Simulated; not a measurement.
**AlN (P6_3mc): N_i (6-fold void), q = −3**

One charge state (−3) of a self-interstitial in AlN (P6_3mc), run in a cell of 72 host atoms with 1 N put in.

Program: an electronic-structure code. Level of theory: plane-wave PAW DFT, r2SCAN; relaxation and single points of a defect supercell at fixed charge in a uniform background. Results are calculated unless marked as measured.

### 1. The structure

The cell holds 73 atoms: 36 Al and 37 N. Cell: a = 9.320 Å, b = 9.320 Å, c = 9.956 Å, α = 90.0°, β = 90.0°, γ = 120.0°. It derives from AlN (space group P6_3mc). Nearest the centre at fractional (0.768, 0.717, 0.095): N73 at 0.00 Å, N71 at 1.82 Å, Al65 at 1.82 Å, Al62 at 1.82 Å, N60 at 1.82 Å, Al70 at 1.82 Å, N68 at 1.82 Å, N39 at 2.78 Å. The cell carries charge −3.

Coordinates:

```xyz
73
Lattice="9.3196 0.0000 0.0000 -4.6598 8.0710 0.0000 0.0000 0.0000 9.9565" Properties=species:S:1:pos:R:3 pbc="T T T"
Al    1.5533    0.8968    2.4852
Al    0.0000    1.7936    4.9743
N     1.5533    0.8968    4.3848
N     0.0000    1.7936    1.8957
Al    1.5533    0.8968    7.4634
Al    0.0000    1.7936    9.9525
N     1.5533    0.8968    9.3631
N     0.0000    1.7936    6.8739
Al    0.0000    3.5871    2.4852
Al   -1.5533    4.4839    4.9743
N     0.0000    3.5871    4.3848
N    -1.5533    4.4839    1.8957
Al    0.0000    3.5871    7.4634
Al   -1.5533    4.4839    9.9525
N     0.0000    3.5871    9.3631
N    -1.5533    4.4839    6.8739
Al   -1.5533    6.2774    2.4852
Al   -3.1065    7.1742    4.9743
N    -1.5533    6.2774    4.3848
N    -3.1065    7.1742    1.8957
Al   -1.5533    6.2774    7.4634
Al   -3.1065    7.1742    9.9525
N    -1.5533    6.2774    9.3631
N    -3.1065    7.1742    6.8739
Al    4.6598    0.8968    2.4852
Al    3.1065    1.7936    4.9743
N     4.6598    0.8968    4.3848
N     3.1065    1.7936    1.8957
Al    4.6598    0.8968    7.4634
Al    3.1065    1.7936    9.9525
N     4.6598    0.8968    9.3631
N     3.1065    1.7936    6.8739
Al    3.1065    3.5871    2.4852
Al    1.5533    4.4839    4.9743
N     3.1065    3.5871    4.3848
N     1.5533    4.4839    1.8957
Al    3.1065    3.5871    7.4634
Al    1.5533    4.4839    9.9525
N     3.1065    3.5871    9.3631
N     1.5533    4.4839    6.8739
Al    1.5533    6.2774    2.4852
Al    0.0000    7.1742    4.9743
N     1.5533    6.2774    4.3848
N     0.0000    7.1742    1.8957
Al    1.5533    6.2774    7.4634
Al    0.0000    7.1742    9.9525
N     1.5533    6.2774    9.3631
N     0.0000    7.1742    6.8739
Al    7.7663    0.8968    2.4852
Al    6.2130    1.7936    4.9743
N     7.7663    0.8968    4.3848
N     6.2130    1.7936    1.8957
Al    7.7663    0.8968    7.4634
Al    6.2130    1.7936    9.9525
N     7.7663    0.8968    9.3631
N     6.2130    1.7936    6.8739
Al    6.2130    3.5871    2.4852
Al    4.6598    4.4839    4.9743
N     6.2130    3.5871    4.3848
N     4.6598    4.4839    1.8957
Al    6.2130    3.5871    7.4634
Al    4.6598    4.4839    9.9525
N     6.2130    3.5871    9.3631
N     4.6598    4.4839    6.8739
Al    4.6598    6.2774    2.4852
Al    3.1065    7.1742    4.9743
N     4.6598    6.2774    4.3848
N     3.1065    7.1742    1.8957
Al    4.6598    6.2774    7.4634
Al    3.1065    7.1742    9.9525
N     4.6598    6.2774    9.3631
N     3.1065    7.1742    6.8739
N     3.8169    5.7908    0.9459
```

The host's dielectric constants go in as inputs: (4.49, 4.49, 4.72) for the electrons alone, (8.15, 8.15, 9.65) with the ions, computed on the host (DFPT, PBEsol, on the r2SCAN cell), and a cell off the functional's own equilibrium shifts the ionic part.

The cell's shortest repeat is 9.3 Å.

### 2. Relaxation, r2SCAN

Each atom starts 0.05 Å or so off its site in a random direction: a symmetric start keeps its symmetry, and would miss off-centre moves and Jahn–Teller distortions. Forces are taken at one point at (¼, ¼, ¼). The cell holds 3 electrons more than the neutral one, with a uniform background that keeps it neutral on the whole.

Contents of qm3.relax/input.yaml:

```yaml
crystal:
  lattice:
    - [3.10652185, 3.0e-08, 0.0]
    - [-1.55326095, 2.69032682, 0.0]
    - [0.0, 0.0, 4.97823886]
  atoms:
    - { symbol: Al, position: [0.66666667, 0.33333333, 0.49920333] }
    - { symbol: Al, position: [0.33333333, 0.66666667, 0.99920333] }
    - { symbol: "N", position: [0.66666667, 0.33333333, 0.88079667] }
    - { symbol: "N", position: [0.33333333, 0.66666667, 0.38079667] }
  supercell: [3, 3, 2]
  defects:
    - { interstitial: { symbol: "N", position: [0.768304, 0.717485, 0.095] } }
total_charge: -3
basis:
  ecutwfc: 500
  xc_grid: 2
hamiltonian:
  xc: r2scan
  pseudopotentials: { kind: paw, paw: { folder: soft_1 } }
kpoints:
  mp_grid: { grid: [1, 1, 1], shift: [0.25, 0.25, 0.25] }
scf:
  occupations: { method: fixed }
  max_iter: 80
output:
  forces: true
  charged_corrections: { epsilon: [4.49, 4.49, 4.72], static_epsilon: [8.15, 8.15, 9.65] }
relax:
  f_tol: 0.02
  max_steps: 80
  random_displacement: { amplitude: 0.05, seed: 4077 }
checkpoint:
  write: "../qm3.relax.run"
  compress: false
  write_wavefunctions: true
  write_every: 100000
```

Started as:

```
dft run input.yaml --threads 4 --pin off --max-ram 15073MiB --backend cpu --events-out ev --progress --plain --runs-dir out
```

Numbers of over 12 decimals in the logs are rounded to 6 here.

Output:

```text
[... repeated set-up lines and file paths are left out, and long positions are rounded to six places ...]
Engine: dft, aarch64-unknown-linux-gnu
Pseudopotentials: kind: paw
Pseudopotential: Al, paw, valence charge 3, recommended cutoff 500 eV (meta_gga), soft_1/Al.paw
Pseudopotential: N, paw, valence charge 5, recommended cutoff 500 eV (meta_gga), soft_1/N.paw
Functional definition: r2SCAN
  parameter k0 = 0.174
  parameter k1 = 0.065
  parameter a1 = 4.9479
  exchange = r2scan_x(k0 = k0, k1 = k1, a1 = a1)
  correlation = r2scan_c
Crystal: 73 atoms, lattice volume = 748.907 Å³
Basis set: ecut = 500 eV, 18913 PW (Γ), exchange–correlation on 144×144×150 points (8 copies of the dense FFT grid, shifted against one another)
Bands: 221, of which v1, the nominal top of the filled ones, is band 148 counted from 1 (147 counted from 0)
Symmetry: 1 space group operations
k-points: 1
Non-local potential: Al, projectors of the file, l = 0: 2, l = 1: 2, l = 2: 1
Non-local potential: N, projectors of the file, l = 0: 2, l = 1: 2, l = 2: 1
PAW form: soft (Blöchl's): semilocal exchange-correlation on the pseudo side does not see the compensation charge
PAW frozen core: Al, regenerated for the run's functional (the file was generated under x = pbe(κ = 0.804, μ = 0.219515), c = pbe(β = 0.066725))
PAW frozen core: N, regenerated for the run's functional (the file was generated under x = pbe(κ = 0.804, μ = 0.219515), c = pbe(β = 0.066725))
PAW one-centre angular grid: Al, 302 points (default); XC on 160 Gauss nodes
PAW one-centre angular grid: N, 302 points (default); XC on 160 Gauss nodes
Initial density: superposition of atomic densities (chi_scale 0.1, normalization cell, long waves kept (reshape's long-wave potential 0.17 eV rms))
Initial wavefunctions: pseudopotential atomic-orbital guess
Functional: x = r2scan, c = r2scan; τ floored in thin density (d = 2e-4 eV/Å³)
SCF iter   1: F=—  HF=-33794.325236 eV  |F-HF|=—  |Δ(HF+E_count)|=         —  Δρ=1.29e-1  dr2=1.61e2  dr2_τ=1.97e1  ethr=3.10e-3  ⟨swp⟩=5.0  Hψ=696  notcnv=0  defer=68
preconditioner: auto → Resta (q_TF=auto, 2.337 Å⁻¹)  ε∞=3.4  [insulator: Δε(μ)=1.189 eV  Ē_g=15.155 eV  n_scr=162 (ndim 8)  ℏωp=23.3 eV  f_vac=0.000  ε∞_Penn≈3.4]
SCF iter   2: F=—  HF=-33762.901604 eV  |F-HF|=—  |Δ(HF+E_count)|=    3.14e1  Δρ=6.25e-2  dr2=4.74e1  dr2_τ=6.03e0  ethr=3.10e-3  ⟨swp⟩=3.0  Hψ=389  notcnv=0  defer=69
SCF iter   3: F=—  HF=-33768.080243 eV  |F-HF|=—  |Δ(HF+E_count)|=    5.18e0  Δρ=5.25e-2  dr2=3.44e1  dr2_τ=3.13e0  ethr=3.10e-3  ⟨swp⟩=3.0  Hψ=390  notcnv=0  defer=69
SCF iter   4: F=—  HF=-33763.628627 eV  |F-HF|=—  |Δ(HF+E_count)|=    4.45e0  Δρ=2.59e-2  dr2=7.40e0  dr2_τ=1.96e-1  ethr=3.10e-3  ⟨swp⟩=3.0  Hψ=384  notcnv=0  defer=68
SCF iter   5: F=—  HF=-33766.162673 eV  |F-HF|=—  |Δ(HF+E_count)|=    2.53e0  Δρ=3.97e-2  dr2=3.52e1  dr2_τ=9.08e-1  ethr=2.50e-3  ⟨swp⟩=2.0  Hψ=345  notcnv=0  defer=70  recentre
SCF iter   6: F=—  HF=-33763.275745 eV  |F-HF|=—  |Δ(HF+E_count)|=    2.89e0  Δρ=9.69e-3  dr2=8.36e-1  dr2_τ=4.58e-2  ethr=2.50e-3  ⟨swp⟩=2.0  Hψ=345  notcnv=0  defer=69
SCF iter   7: F=—  HF=-33763.244760 eV  |F-HF|=—  |Δ(HF+E_count)|=   3.10e-2  Δρ=2.59e-3  dr2=5.91e-2  dr2_τ=3.89e-3  ethr=2.82e-4  ⟨swp⟩=2.0  Hψ=231  notcnv=0  defer=71
SCF iter   8: F=—  HF=-33763.242197 eV  |F-HF|=—  |Δ(HF+E_count)|=   2.56e-3  Δρ=1.85e-3  dr2=1.70e-2  dr2_τ=8.17e-4  ethr=2.00e-5  ⟨swp⟩=3.0  Hψ=268  notcnv=0  defer=71
SCF iter   9: F=—  HF=-33763.240796 eV  |F-HF|=—  |Δ(HF+E_count)|=   1.40e-3  Δρ=8.14e-4  dr2=3.87e-3  dr2_τ=1.25e-4  ethr=5.74e-6  ⟨swp⟩=2.0  Hψ=302  notcnv=0  defer=71
SCF iter  10: F=—  HF=-33763.240223 eV  |F-HF|=—  |Δ(HF+E_count)|=   5.72e-4  Δρ=7.69e-4  dr2=7.21e-3  dr2_τ=2.38e-4  ethr=1.31e-6  ⟨swp⟩=2.0  Hψ=225  notcnv=0  defer=71
SCF iter  11: F=—  HF=-33763.239980 eV  |F-HF|=—  |Δ(HF+E_count)|=   2.43e-4  Δρ=1.99e-4  dr2=4.33e-4  dr2_τ=2.23e-5  ethr=1.31e-6  ⟨swp⟩=2.0  Hψ=264  notcnv=0  defer=71
SCF iter  12: F=-33763.239964 eV  HF=-33763.239965 eV  |F-HF|=8.75e-7  |Δ(HF+E_count)|=   1.53e-5  Δρ=2.07e-5  dr2=3.63e-6  dr2_τ=8.62e-7  ethr=3.38e-9  ⟨swp⟩=3.0  Hψ=641  notcnv=0
SCF 1 converged in 12 iterations: F = -33763.239964 eV  dr2 = 3.63e-6
  greatest PAW one-centre occupation: 0.867 electrons in one spin orbital (limit 2), on the N atom at site 72 (counted from 0), in its partial waves of l = 0
relax step   1: F+E_penalty+E_count = -33763.23996412 eV  Δ(F+E_penalty+E_count) = +0.000e0 eV  max|allowed force component| = 8.180e0 eV/Å  Δτ_max = 0.0000 Å  (12 SCF iters, dr2 threshold 1.00e-5 eV, accepted)
[... the SCF cycles and remarks between the steps are left out from here to the last step ...]
relax step   2: F+E_penalty+E_count = -33769.87123595 eV  Δ(F+E_penalty+E_count) = -6.631e0 eV  max|allowed force component| = 5.303e0 eV/Å  Δτ_max = 0.1999 Å  (8 SCF iters, dr2 threshold 1.00e-4 eV, accepted)
relax step   3: F+E_penalty+E_count = -33774.08002382 eV  Δ(F+E_penalty+E_count) = -4.209e0 eV  max|allowed force component| = 2.603e0 eV/Å  Δτ_max = 0.1946 Å  (6 SCF iters, dr2 threshold 1.00e-4 eV, accepted)
relax step   4: F+E_penalty+E_count = -33775.14131932 eV  Δ(F+E_penalty+E_count) = -1.061e0 eV  max|allowed force component| = 1.926e0 eV/Å  Δτ_max = 0.2000 Å  (6 SCF iters, dr2 threshold 1.00e-4 eV, accepted)
relax step   5: F+E_penalty+E_count = -33775.69848810 eV  Δ(F+E_penalty+E_count) = -5.572e-1 eV  max|allowed force component| = 6.362e-1 eV/Å  Δτ_max = 0.2000 Å  (6 SCF iters, dr2 threshold 1.00e-4 eV, accepted)
relax step   6: F+E_penalty+E_count = -33775.87936271 eV  Δ(F+E_penalty+E_count) = -1.809e-1 eV  max|allowed force component| = 8.095e-2 eV/Å  Δτ_max = 0.1651 Å  (6 SCF iters, dr2 threshold 4.42e-5 eV, accepted)
relax step   7: F+E_penalty+E_count = -33775.88339698 eV  Δ(F+E_penalty+E_count) = -4.034e-3 eV  max|allowed force component| = 2.633e-2 eV/Å  Δτ_max = 0.0163 Å  (6 SCF iters, dr2 threshold 4.10e-7 eV, accepted)
SCF iter   1: F=—  HF=-33775.884198 eV  |F-HF|=—  |Δ(HF+E_count)|=         —  Δρ=2.44e-4  dr2=5.56e-4  dr2_τ=1.71e-3  ethr=1.81e-6  ⟨swp⟩=4.0  Hψ=428  notcnv=0  defer=71
SCF iter   2: F=—  HF=-33775.884075 eV  |F-HF|=—  |Δ(HF+E_count)|=   1.23e-4  Δρ=1.36e-4  dr2=1.47e-4  dr2_τ=3.52e-6  ethr=1.88e-7  ⟨swp⟩=2.0  Hψ=341  notcnv=0  defer=69
SCF iter   3: F=—  HF=-33775.884040 eV  |F-HF|=—  |Δ(HF+E_count)|=   3.47e-5  Δρ=4.40e-5  dr2=1.25e-5  dr2_τ=2.92e-6  ethr=4.98e-8  ⟨swp⟩=2.0  Hψ=270  notcnv=0  defer=69
SCF iter   4: F=—  HF=-33775.883517 eV  |F-HF|=—  |Δ(HF+E_count)|=   5.23e-4  Δρ=1.30e-5  dr2=7.52e-7  dr2_τ=6.78e-8  ethr=4.22e-9  ⟨swp⟩=2.0  Hψ=298  notcnv=0  defer=69
SCF iter   5: F=-33775.883517 eV  HF=-33775.883517 eV  |F-HF|=3.00e-8  |Δ(HF+E_count)|=   3.71e-7  Δρ=3.24e-6  dr2=7.94e-8  dr2_τ=1.15e-8  ethr=3.38e-11  ⟨swp⟩=4.0  Hψ=633  notcnv=0
SCF 8 converged in 5 iterations: F = -33775.883517 eV  dr2 = 7.94e-8
relax step   8: F+E_penalty+E_count = -33775.88351742 eV  Δ(F+E_penalty+E_count) = -1.204e-4 eV  max|allowed force component| = 1.360e-2 eV/Å  Δτ_max = 0.0037 Å  (5 SCF iters, accepted)
NSCF: frozen V_eff on 1 k-points
the band table was solved once a step of the walk had ended and its energy, with any forces and stress, was formed, with the checks that follow a solve (1220 applications of the Hamiltonian). They found nothing against the state; [...]
iter 1 solved again at ethr=2.69e-11 eV; its pass at ethr=3.10e-3 eV (dr2=7.96e-8 eV) is discarded
SCF iter   1: F=—  HF=-33775.883517 eV  |F-HF|=—  |Δ(HF+E_count)|=         —  Δρ=3.24e-6  dr2=7.94e-8  dr2_τ=1.15e-8  ethr=2.69e-11  ⟨swp⟩=1.0  Hψ=617  notcnv=0
SCF iter   2: F=-33775.883517 eV  HF=-33775.883517 eV  |F-HF|=4.16e-9  |Δ(HF+E_count)|=   7.83e-9  Δρ=1.44e-6  dr2=1.56e-8  dr2_τ=1.66e-9  ethr=2.68e-11  ⟨swp⟩=3.0  Hψ=519  notcnv=0
SCF 9 converged in 2 iterations: F = -33775.883517 eV  dr2 = 1.56e-8
NSCF: frozen V_eff on 1 k-points
the band table was solved once a step of the walk had ended and its energy, with any forces and stress, was formed, with the checks that follow a solve (793 applications of the Hamiltonian). They found nothing against the state; [...]
SCF converged after 2 iterations
Free energy (F): -33775.883517 eV
Harris-Foulkes:  -33775.883517 eV  (|F-HF|=4.16e-9)
Internal energy: -33775.883517 eV  (E = F + TS)
E sigma→0 (E₀):  -33775.883517 eV
Fermi energy:    8.910483 eV
--- Per-component energies (eV) ---
  E_band       = 478.396500
  E_kinetic    = 5876.811746
  E_local      = -7830.510221  (includes V_loc(G=0)·N_el)
  E_nonlocal   = 1614.172107
  E_hartree    = 2937.535007
  E_xc         = -3561.737650
  E_vxc        = -4378.682840  (∫ρ·V_xc dr)
  E_paw        = -21914.270996  (= ΣΔE_a)
  E_vpaw       = -912.518544  (= ΣTr[D̂ρ^β])
  E_aug_tail   = 0.000437  (compensation charges beyond the density's cutoff)
  E_vtau       = 234.054007  (kinetic-family band-sum trace: ∫τ·v_τ [+ j·A + Jᵃ·Aᵃ] dr)
  E_ewald      = -10894.626158
  E_core_change = -3.257789  (= ΣΔE_core)
  E_smearing   = -0.000000  (= −TS)
  E_closure    = 0.000000  (closes the sum)
  E_deformation_potential = -52.163457  (in the stress; not in F)
  Σ components = -33775.883517   (vs F -33775.883517, Δ=0.00e0)
--- Forces (eV/Å), atoms counted from 1 ---
  atom   1  Al    -0.00158625    -0.00966824    -0.00152874
  atom   2  Al     0.00443641    -0.00004175    -0.00777668
  [... 30 atoms left out ...]
  atom  33  Al    -0.00422979    -0.00834577    -0.00355043
  [... 5 atoms left out ...]
  atom  39  N     -0.00697009    -0.00423319     0.00324754
  [... 7 atoms left out ...]
  atom  47  N      0.00132728    -0.00673855     0.00057648
  [... 12 atoms left out ...]
  atom  60  N      0.00224241     0.00353213    -0.00697704
  [... 1 atom left out ...]
  atom  62  Al     0.00351381     0.00434245    -0.00154723
  [... 2 atoms left out ...]
  atom  65  Al    -0.00571602    -0.00318670    -0.00254122
  [... 2 atoms left out ...]
  atom  68  N      0.00281457    -0.00420904    -0.00302737
  [... 1 atom left out ...]
  atom  70  Al     0.00402793    -0.00092021    -0.00211797
  atom  71  N     -0.00665383    -0.00335075     0.00225119
  [... 1 atom left out ...]
  atom  73  N      0.00886327     0.00547547    -0.00368725
  max |Σ_I F_I| component: 2.47e-2 eV/Å
--- Charged-cell corrections in eV (Makov–Payne, q = -3.000 e, ε = [8.150, 8.150, 9.650]) ---
  F (periodic)     = -33775.883517  (uncorrected; the corrections below are reported, never added to it)
  E_corr1          = +2.364997  (monopole, q²α_M/2ε̄L, of the cell on which ε is isotropic)
  F Makov-Payne    = -33773.518520  (F + E_corr1; no measured alignment; for a localised charge, not one spread in a band: unchecked)
  no potential alignment in this run, which stands beside a crystal: run the host's input off dft write-host-input, and read the two finished runs by dft place-levels (neither reads a slab, a wire or a sheet, whose cell leaves a vacuum)
--- Band table (eV) ---
  k-point 0: bands = ["-8.8079", "-8.5129", "-8.4646", "-8.2993", [... 213 left out ...] "18.1500", "18.2446", "18.5032", "18.5725"]
--- Relaxed structure (8 steps of the walk, 8 accepted, 0 SCFs on fresh bases) ---
  F+E_penalty+E_count = -33775.88351742 eV   max|allowed force component| = 1.360e-2 eV/Å
  atoms:
    - { symbol: Al, position: [0.222866, 0.112509, 0.246047] }
    - { symbol: Al, position: [0.112940, 0.222462, 0.505912] }
    [... 30 atoms left out ...]
    - { symbol: Al, position: [0.567430, 0.465826, 0.236612] }
    [... 5 atoms left out ...]
    - { symbol: N, position: [0.551703, 0.434753, 0.929046] }
    [... 7 atoms left out ...]
    - { symbol: N, position: [0.551743, 0.783615, 0.929392] }
    [... 12 atoms left out ...]
    - { symbol: N, position: [0.796110, 0.539315, 0.207082] }
    [... 1 atom left out ...]
    - { symbol: Al, position: [0.770064, 0.565380, 1.013119] }
    [... 2 atoms left out ...]
    - { symbol: Al, position: [0.869622, 0.768022, 0.236633] }
    [... 2 atoms left out ...]
    - { symbol: N, position: [0.795431, 0.922671, 0.207909] }
    [... 1 atom left out ...]
    - { symbol: Al, position: [0.769792, 0.870739, 1.013365] }
    - { symbol: N, position: [0.900668, 0.783880, 0.929012] }
    [... 1 atom left out ...]
    - { symbol: N, position: [0.668348, 0.667018, 0.109533] }
```

It took 2 min on 4 threads of Arm Neoverse V1, shared host; peak memory 1.6 GiB.

The steps of the relaxation:

```csv
step,energy less that of the first step (eV),largest force component (eV/Å)
1,0.0000,8.1804
2,-6.6313,5.3025
3,-10.8401,2.6031
4,-11.9014,1.9256
5,-12.4585,0.6362
6,-12.6394,0.0809
7,-12.6434,0.0263
8,-12.6436,0.0136
```

The atoms that moved most (Å, from the sites as typed, ahead of the random displacement):

| atom | dx | dy | dz | length |
| --- | --- | --- | --- | --- |
| N73 | -0.697 | -0.407 | 0.144 | 0.820 |
| N68 | 0.006 | 0.273 | 0.174 | 0.324 |
| N60 | 0.246 | -0.130 | 0.165 | 0.323 |
| N36 | -0.224 | -0.127 | 0.172 | 0.310 |
| Al33 | 0.010 | 0.173 | -0.130 | 0.217 |
| Al38 | 0.141 | 0.081 | 0.136 | 0.212 |
| Al41 | 0.148 | -0.075 | -0.127 | 0.209 |
| Al65 | -0.135 | -0.078 | -0.130 | 0.203 |

The largest force component ends at 0.0136 eV/Å, within the tolerance of 0.02 eV/Å. The energy fell by 12.64 eV, counted from the randomly displaced start.

Neighbours of N73 at the end:

| atom | distance (Å) |
| --- | --- |
| Al62 | 1.901 |
| Al38 | 1.903 |
| Al70 | 1.903 |
| Al33 | 2.059 |
| Al65 | 2.059 |
| Al41 | 2.071 |
| N60 | 2.279 |
| N68 | 2.284 |
| N36 | 2.284 |

(Part 1 of 2 ends here.)

[Logs are printed without paths, hosts, clocks, repeated set-up lines and the standing remarks that a program may print on its own settings, such as how far it seeks lower states.]

[Hosts, paths, dates, database ids (printed as entryN), source tags and the programs' standing remarks are cut or masked in the printed files.]

[A defect's name tells the site on which it was built; relaxed atoms can leave that site.]

[For some hosts the program warned that the k-mesh of the response run may be too coarse for force constants and the static dielectric constant; such warnings are not shown here.]
